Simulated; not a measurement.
# Hf_Ca in CaO (Fm-3m), charge 0, part 2 of 2

How does the lattice of CaO (Fm-3m) respond to Hf_Ca at charge 0, and which states lie at the filling edge? The model is a cell of 54 host atoms with 1 Ca taken out and 1 Hf put in.

Plane-wave PAW DFT, r2SCAN; relaxation and single points of a defect supercell.

So far: Set-up; Relaxing the atoms, r2SCAN.

## (3) Single point on the relaxed structure

Level of this step: plane-wave PAW DFT, r2SCAN; single point of a neutral defect supercell on the structure relaxed with r2SCAN; PAW set soft_1.

The relaxed structure is kept and the sampling changed to a 2×2×2 shifted mesh. This run also reports how far each state near the gap is spread, and the spin density at the nuclei.

The sampling is now a 2×2×2 shifted mesh.

File q0_M2.point/input.yaml:

```yaml
crystal:
  checkpoint: "../q0_M2.relax.run"
  host: checkpoint
basis:
  ecutwfc: 500
  xc_grid: 2
hamiltonian:
  xc: r2scan
  pseudopotentials: { kind: paw, paw: { folder: soft_1 } }
kpoints:
  mp_grid: { grid: [2, 2, 2], shift: [0.5, 0.5, 0.5] }
magnetization:
  spin_polarized: true
  initial_magnetization: 2
  spin_locking: { lock_magnetization: hard }
scf:
  occupations: { method: fermi_dirac, width: 0.01 }
  max_iter: 60
output:
  forces: true
  eigenvalues: true
  charged_corrections:
    epsilon: 3.85
    static_epsilon: 16.67
    defect_position: [0.666667, 0.666667, 0.333333]
  eigenstates: { localisation: true }
  populations: true
  efg: {}
  band_densities: [{ bands: [v1, v1] }, { bands: [c1, c1] }]
  write_density: true
  write_potential: true
  volumetric_format: npy
checkpoint:
  read: "../q0_M2.relax.run"
  write: "../q0_M2.point.run"
  compress: false
  write_wavefunctions: false
  write_every: 100000
```

Run with:

```
$ dft run input.yaml --threads 4 --pin off --max-ram 15073MiB --backend cpu --events-out ev --progress --plain --runs-dir out
```

Numbers of over 12 decimals in the logs are rounded to 6 here.

What it wrote:

```text
[...]
crystal.checkpoint: the structure is that of <dir>, a `relax` run, at its step 11: its result, under r2scan at a charge of 0 e; 54 atoms read, 0 with a starting moment; crystal.structure_sha256 for this input is
Hf: output.efg is read without spin–orbit coupling, which moves field gradients at and beside such atoms by some per cent and up to a factor of two; PAW files take it under magnetization.noncollinear and magnetization.spin_orbit
[...]
Crystal: 54 atoms, lattice volume = 744.345 Å³
Basis set: ecut = 500 eV, 18883 PW (Γ), exchange–correlation on 150×150×150 points (8 copies of the dense FFT grid, shifted against one another)
Bands: 279, of which v1, the nominal top of the filled ones, is band 224 counted from 1 (223 counted from 0)
Symmetry: 1 space group operations
[...]
k-points: 4 of 8 (time reversal used)
[...]
Stability of the state it starts from, as read at its close in the collinear treatment: not read, because the mixer in use, unlike msr1, does not test its closes by its own steps (another_mixer); its run was given moments
Starting moments: Σ|m| = 2 μB on 54 of 54 sites; this step starts from the density that it was given
[...]
SCF iter  15: F=-78549.926272 eV  HF=-78549.926272 eV  |F-HF|=4.51e-10  |Δ(HF+E_count)|=   1.97e-8  Δρ=5.66e-7 (↑5.66e-7 ↓4.80e-7)  dr2=5.60e-9  dr2_τ=1.32e-10  dr2_m=4.34e-10  M=2.000 μB ∫|m|=2.138 μB  ethr=6.34e-12  ⟨swp⟩=7.1  Hψ=11100  notcnv=0
SCF 1 converged in 15 iterations: F = -78549.926272 eV  dr2 = 5.60e-9
[...]
this state was not tested for a lower state beside it, because the mixer in use, unlike msr1, does not test its closes by its own steps (another_mixer; see scf.mixing.algorithm and scf.lower_state_search)
SCF converged after 15 iterations
Magnetization: 2.0000 μB (225.0000 up, 223.0000 down)
Absolute magnetization: 2.1483 μB (∫|ρ↑−ρ↓|, with the PAW one-centre terms)
[...]
Per-site moments (μB) at R_I (Å): [(0.024688, 0.983991), (0.0018815, 0.988500), (0.013836, 0.988500), [... 51 left out ...]
Free energy (F): -78549.926272 eV
[...]
Internal energy: -78549.924021 eV  (E = F + TS)
E sigma→0 (E₀):  -78549.925146 eV
Entropy (-TS):   -0.002251 eV (-0.042 meV/atom)
Fermi energy:    12.265737 (↑ 12.486642, ↓ 9.807371) eV
[...]
--- Forces (eV/Å), atoms counted from 1 ---
  atom   1  Ca    -0.02911724    -0.02745257    -0.00611088
  atom   2  O     -0.00701877    -0.01263068     0.00048083
  [... 18 atoms left out ...]
  atom  21  Ca    -0.01930544     0.01514634     0.00856998
  [... 6 atoms left out ...]
  atom  28  O      0.01829710     0.00291691     0.05371083
  [... 3 atoms left out ...]
  atom  32  O      0.08946110    -0.10400647     0.00070814
  [... 1 atom left out ...]
  atom  34  O      0.09450404    -0.09217027    -0.01710396
  atom  35  Ca     0.01695020     0.03384183    -0.00291335
  [... 8 atoms left out ...]
  atom  44  O     -0.09507355     0.09332055     0.01920711
  [... 1 atom left out ...]
  atom  46  O     -0.09104792     0.10580089     0.00097259
  atom  47  Ca     0.02487082     0.01571515     0.00405297
  [... 2 atoms left out ...]
  atom  50  O     -0.01925237    -0.00155886    -0.05094911
  atom  51  Hf    -0.00200922    -0.00188627    -0.00086115
  [... 3 atoms left out ...]
  max |Σ_I F_I| component: 4.01e-2 eV/Å
--- PAW observables at the nuclei: V_zz in 10²¹ V/m², potentials from the cell's mean, atoms counted from 1 ---
  [... 40 lines on atoms farther from the defect left out ...]
  atom  21  Ca V_zz =    +1.228678   η = 0.2581   by run symmetry: allowed
            electrostatic potential = -2217.050747 V   contact ρ = 41613.676363 e/Å³   contact ρ_s (e/Å³): all electrons -0.028903, valence +0.011442
  [... 12 lines on atoms farther from the defect left out ...]
  atom  28  O  V_zz =    +1.718942   η = 0.0660   by run symmetry: allowed
[...]
atom  32  O  V_zz =    +1.817498   η = 0.2150   by run symmetry: allowed
[...]
atom  34  O  V_zz =    +1.836268   η = 0.2110   by run symmetry: allowed
[...]
atom  35  Ca V_zz =    +1.270346   η = 0.3178   by run symmetry: allowed
[...]
atom  44  O  V_zz =    +1.839154   η = 0.2105   by run symmetry: allowed
[...]
atom  46  O  V_zz =    +1.816246   η = 0.2143   by run symmetry: allowed
[...]
atom  47  Ca V_zz =    +1.264693   η = 0.3025   by run symmetry: allowed
[...]
atom  50  O  V_zz =    +1.718921   η = 0.0660   by run symmetry: allowed
[...]
atom  51  Hf V_zz =    +3.045881   η = 0.5516   by run symmetry: allowed
[...]
--- Band table (eV; the first three rows and the last of 8) ---
[...]
[... further k-points left out ...]
--- Löwdin populations: 54 sites ---
  site symbol       q [e]    m [muB]
     0     Ca      8.3320     0.0017
     1      O      7.3631    -0.0006
  [... 18 atoms left out ...]
    20     Ca      8.3306     0.0074
  [... 6 atoms left out ...]
    27      O      7.1621    -0.0017
  [... 3 atoms left out ...]
    31      O      7.1647     0.0017
  [... 1 atom left out ...]
    33      O      7.1655     0.0016
    34     Ca      8.3280     0.0051
  [... 8 atoms left out ...]
    43      O      7.1655     0.0016
  [... 1 atom left out ...]
    45      O      7.1646     0.0017
    46     Ca      8.3279     0.0051
  [... 2 atoms left out ...]
    49      O      7.1620    -0.0017
    50     Hf     24.9860     0.5235
  [... 3 atoms left out ...]
  spilling = 0.019608 (of n_electrons = 448.000000)
--- Band densities, each state counted as filled ---
  window                                       electrons  max residual (eV)  cut levels
  bands: [v1, v1]                    1.000000 + 1.000000             3.0e-4           0
  bands: [c1, c1]                    1.000000 + 1.000000             2.7e-4           0
```

Run time: 4.9 min. Hardware: 4 threads of Arm Neoverse V2, shared host; peak memory 5.5 GiB; 18 min of CPU time.

Reading the cycles: dr2 is the Hartree energy of the density residual (eV), the measure of convergence; HF is the Harris–Foulkes estimate of the energy, which meets the free energy F at convergence.

Under r2SCAN at a 2×2×2 shifted mesh the largest force component on this structure is 0.12 eV/Å, so it isn't at rest in these settings.

States next to the filling edge at the first k-point, on the run's own zero (eigenstates.tsv). The participation number counts the atoms that a state is spread over, of 54; bands count from 0.

```tsv
spin	band	energy (eV)	occupation	participation	largest share on	share
down	217	7.307	1.00	19.7	O54	0.09
down	218	7.317	1.00	16.2	O52	0.13
down	219	7.322	1.00	15.4	O52	0.13
down	220	7.433	1.00	22.3	O26	0.07
down	221	7.570	1.00	23.3	O26	0.07
down	222	7.571	1.00	22.9	O26	0.07
down	223	12.245	0.00	37.2	Hf51	0.08
down	224	12.267	0.00	39.6	Hf51	0.08
down	225	12.303	0.00	36.6	Hf51	0.09
down	226	12.780	0.00	43.6	Hf51	0.04
down	227	12.822	0.00	43.0	Hf51	0.04
up	220	7.429	1.00	22.2	O26	0.07
up	221	7.569	1.00	23.3	O26	0.07
up	222	7.571	1.00	22.9	O26	0.07
up	223	12.063	1.00	24.8	Hf51	0.15
up	224	12.096	1.00	28.5	Hf51	0.13
up	225	12.170	1.00	28.7	Hf51	0.13
up	226	12.701	0.00	38.5	Hf51	0.05
up	227	12.716	0.00	41.4	Hf51	0.05
up	228	12.728	0.00	40.9	Hf51	0.05
up	229	13.153	0.00	33.2	Hf51	0.09
up	230	13.167	0.00	48.9	Hf51	0.03
```

Valence electrons by atom (Löwdin), nearest atoms first, with the excess over far atoms of the same element, which can also hold differences between inequivalent host sites (the log counts sites from 0):

```tsv
atom	distance from the centre (Å)	electrons	excess
Hf51	0.00	24.986	-
O28	2.19	7.162	-0.201
O32	2.20	7.165	-0.198
O50	2.20	7.162	-0.201
O34	2.20	7.165	-0.197
O46	2.20	7.165	-0.198
O44	2.20	7.166	-0.197
Ca21	3.39	8.331	-0.003
```

The largest moments in the atoms' spheres: Hf51 0.18, Ca53 0.03, Ca49 0.03, Ca23 0.03, Ca7 0.03, Ca11 0.03 μB.

Contact couplings A = (2/3) μ0 ge μB gN μN ρs / (2S h), for each element's most abundant magnetic isotope:

```tsv
atom	isotope	distance from the centre (Å)	contact spin density (e/Å³)	A (MHz)
Hf51	177Hf	0.00	-2.57	-34.6
Ca7	43Ca	4.81	-0.0615	1.4
Ca23	43Ca	4.80	-0.0614	1.4
Ca11	43Ca	4.81	-0.0613	1.4
Ca19	43Ca	4.80	-0.0612	1.4
Ca1	43Ca	4.81	-0.0584	1.3
Ca29	43Ca	4.80	-0.0583	1.3
O28	17O	2.19	-0.0248	1.1
O50	17O	2.20	-0.0248	1.1
O34	17O	2.20	-0.0206	0.9
```

Spin density in the ac plane at fractional y = 0.667, through the centre, with atoms of Ca and Hf within 0.45 Å of it.

Ten even steps from '0' (0.12 × 1e-2 e/Å³) to '9' (9.16 × 1e-2 e/Å³), each cell a mean:
```
00000000000000000000000000000
00000000000000000000000000000
00000000000000000000000000000
00000000000000000000000000000
00000000000000000000000000000
00000000000000000000000000000
00000000000000000000000000000
00000000000000000000000000000
00000000000000000001000000000
00000000000000000001000000000
00000000000000000000000000000
00000000000000001110000000000
00000000000000012342100000000
00000000000000013598310000000
00000000000000024557521000000
00000000000000013522242100000
00000000000000001334345200000
00000000000000000148954210000
00000000000000000014763100000
00000000000000000001222100000
00000000000000000000000000000
00000000000000000000000000000
00000000000000000001100000000
00000000000000000000000000000
```
Columns run along a (10.2 Å), rows up along c (10.2 Å). Atoms in or near the plane, at fractional coordinates: Ca at (0.00, 0.00), Ca at (0.00, 0.33), Ca at (0.00, 0.67), Ca at (0.33, 0.00), Ca at (0.33, 0.33), Ca at (0.33, 0.67), Ca at (0.67, 0.00), Hf at (0.67, 0.33), Ca at (0.67, 0.67).

Electrostatic potential energy in the ac plane at fractional y = 0.667, through the centre, with atoms of Ca and Hf within 0.45 Å of it. With pseudopotentials it is smooth inside the atoms' cores, unlike the true potential.

Values in eV, 13 rows by 16 columns, each cell a mean:
```
-42 -15   8  10  -4 -37 -28   4  11   4 -28 -39  -4  10   8 -15
  4   4   9  11  11   6   3   8  11  11   8   3   6  10  12  10
  9  11  11   8   5   7  11  11   9   5   6  10  11  10   7   5
-23   5  11   4 -27 -32  -2  10   8 -15 -38 -12   9  10  -3 -35
-51 -14   9   8 -16 -51 -30   5  10  -3 -43 -44  -2  10   5 -30
 -6  -2   8  11   9  -3  -6   6  11  11   2  -7   2  10  11   6
 10  10  11  10   9  10  10  11   9   7   8  10  11  11   9   9
 -6   9  11   4 -16 -14   6  11   6 -13 -16  -3  10  10   0 -18
-51  -9   9   6 -27 -55 -23   7   8 -13 -15 -19  -3  10   1 -41
-24 -11   8  11   4 -18 -17   5  11   6 -11 -19  -7   9  10  -2
  9   8  10  11  11   9   8  10  11  11   9   6   7  10  11  10
  4  11  11   6  -3   1  10  12   9   0  -2   8  11  10   3  -4
-40  -1  10   5 -31 -48 -12   9   9 -15 -50 -27   6  10  -3 -44
```
Columns run along a (10.2 Å; values clipped at the 3rd and 97th percentile), rows up along c (10.2 Å). Atoms in or near the plane, at fractional coordinates: Ca at (0.00, 0.00), Ca at (0.00, 0.33), Ca at (0.00, 0.67), Ca at (0.33, 0.00), Ca at (0.33, 0.33), Ca at (0.33, 0.67), Ca at (0.67, 0.00), Hf at (0.67, 0.33), Ca at (0.67, 0.67).

Valence density in the ac plane at fractional y = 0.667, through the centre, with atoms of Ca and Hf within 0.45 Å of it. It is the smooth field of the valence electrons, not physical close to the nuclei.

Ten steps, logarithmic in the rise over the least value, from '_' (0 e/Å³) to '@' (47 e/Å³), each cell a mean:
```
++++--..________--++++==::________..==++++==::________::==
----::..__________::----::__________..------..__________..
__....________________..________________....______________
__________________________________________________________
__________________________________________________________
..____________..::::..____________::::..____________..::::
==::__________::====--..________..--====--..________::====
++==::________::==++++==..________--++++++--________..==++
++++--..________--++++==::________..==++++==..________::==
----::..__________::----::__________..------..__________..
__....________________..________________....______________
__________________________________________________________
__________________________________________________________
..____________..::::..__________..::--::..__________..::::
==::__________::====--..________..++####==..________::--==
++==::________::==++++==..______..==%%@@%%==..______..==++
++++--..______..--++++==::________::**%%%%**::________::==
------..__________::----::__________..==++==::__________..
__....________________..________________......____________
__________________________________________________________
__________________________________________________________
..____________..::::..____________..::..____________..::::
==::__________::====--..________..--====--..________::====
++==::________::==++++==..________--++++++--________..==++
```
Columns run along a (10.2 Å), rows up along c (10.2 Å). Atoms in or near the plane, at fractional coordinates: Ca at (0.00, 0.00), Ca at (0.00, 0.33), Ca at (0.00, 0.67), Ca at (0.33, 0.00), Ca at (0.33, 0.33), Ca at (0.33, 0.67), Ca at (0.67, 0.00), Hf at (0.67, 0.33), Ca at (0.67, 0.67).

From the caveats of place-levels on the r2SCAN run of this state at a 2×2×2 shifted mesh, each cut to its opening words:

- charge 0 (2 μB): its alignment with the host at atomic sites is doubtful: the cell is too small to show whether the defect's potential has decayed: take a larger one
- charge 0 (2 μB): its moments are held at its close (magnetization.spin_locking), by a field of 0.221 eV a Bohr magneton, and its energy and levels are of the state that this [...]
- charge 0 (2 μB): flagged: stability check not made

## (4) Summary of results

- charge: 0
- total moment: 2.00 μB, locked in the input
- energy over the lowest state of this charge, uncorrected: 0.26 eV
- energy gained in the first finished relaxation of this state as set up: 1.13 eV, from the randomly displaced start
- largest displacement from the ideal sites: 0.21 Å
- neighbours of Hf51: O 2.19, O 2.19, O 2.20, O 2.20, O 2.20, O 2.20 Å
- move of Hf51 off its site: 0.00 Å
- states at the filling edge: filled in part

What this shows: At charge 0 the cell relaxes by 1.13 eV from its start (a figure that depends in part on that start) in its first finished relaxation; after the last one (r2SCAN) atoms stand up to 0.21 Å from the ideal sites. place-levels (r2SCAN) holds charge 0 at 0 μB (lowest) and 2 μB (0.26 eV over the lowest), and puts (+1/0) at 4.21 eV and (0/−1) at 4.26 eV (with band filling) above the valence top, with a gap of 4.20 eV. Another run of this charge, with another spin or start, lies 0.26 eV lower under r2SCAN at a 2×2×2 shifted mesh, so this is not the ground state. The energy fell by 1.134 eV from the randomly displaced start; against the sites as typed, O50 ends farthest off, by 0.21 Å, once the mean shift is taken out. Under r2SCAN at a 2×2×2 shifted mesh, some levels at the filling edge are filled in part, under a smearing of 0.01 eV. Keep in mind: r2SCAN makes the gap too small and tends to spread out bound carriers; spin–orbit coupling, which can matter with heavy atoms, is left out; force components of up to 0.12 eV/Å remain in a run at the final settings.

[Logs are printed without paths, hosts, clocks, repeated set-up lines and the standing remarks that a program may print on its own settings, such as how far it seeks lower states.]

[Hosts, paths, dates, database ids (printed as entryN), source tags and the programs' standing remarks are cut or masked in the printed files.]

[A defect's name tells the site on which it was built; relaxed atoms can leave that site.]

[For some hosts the program warned that the k-mesh of the response run may be too coarse for force constants and the static dielectric constant; such warnings are not shown here.]
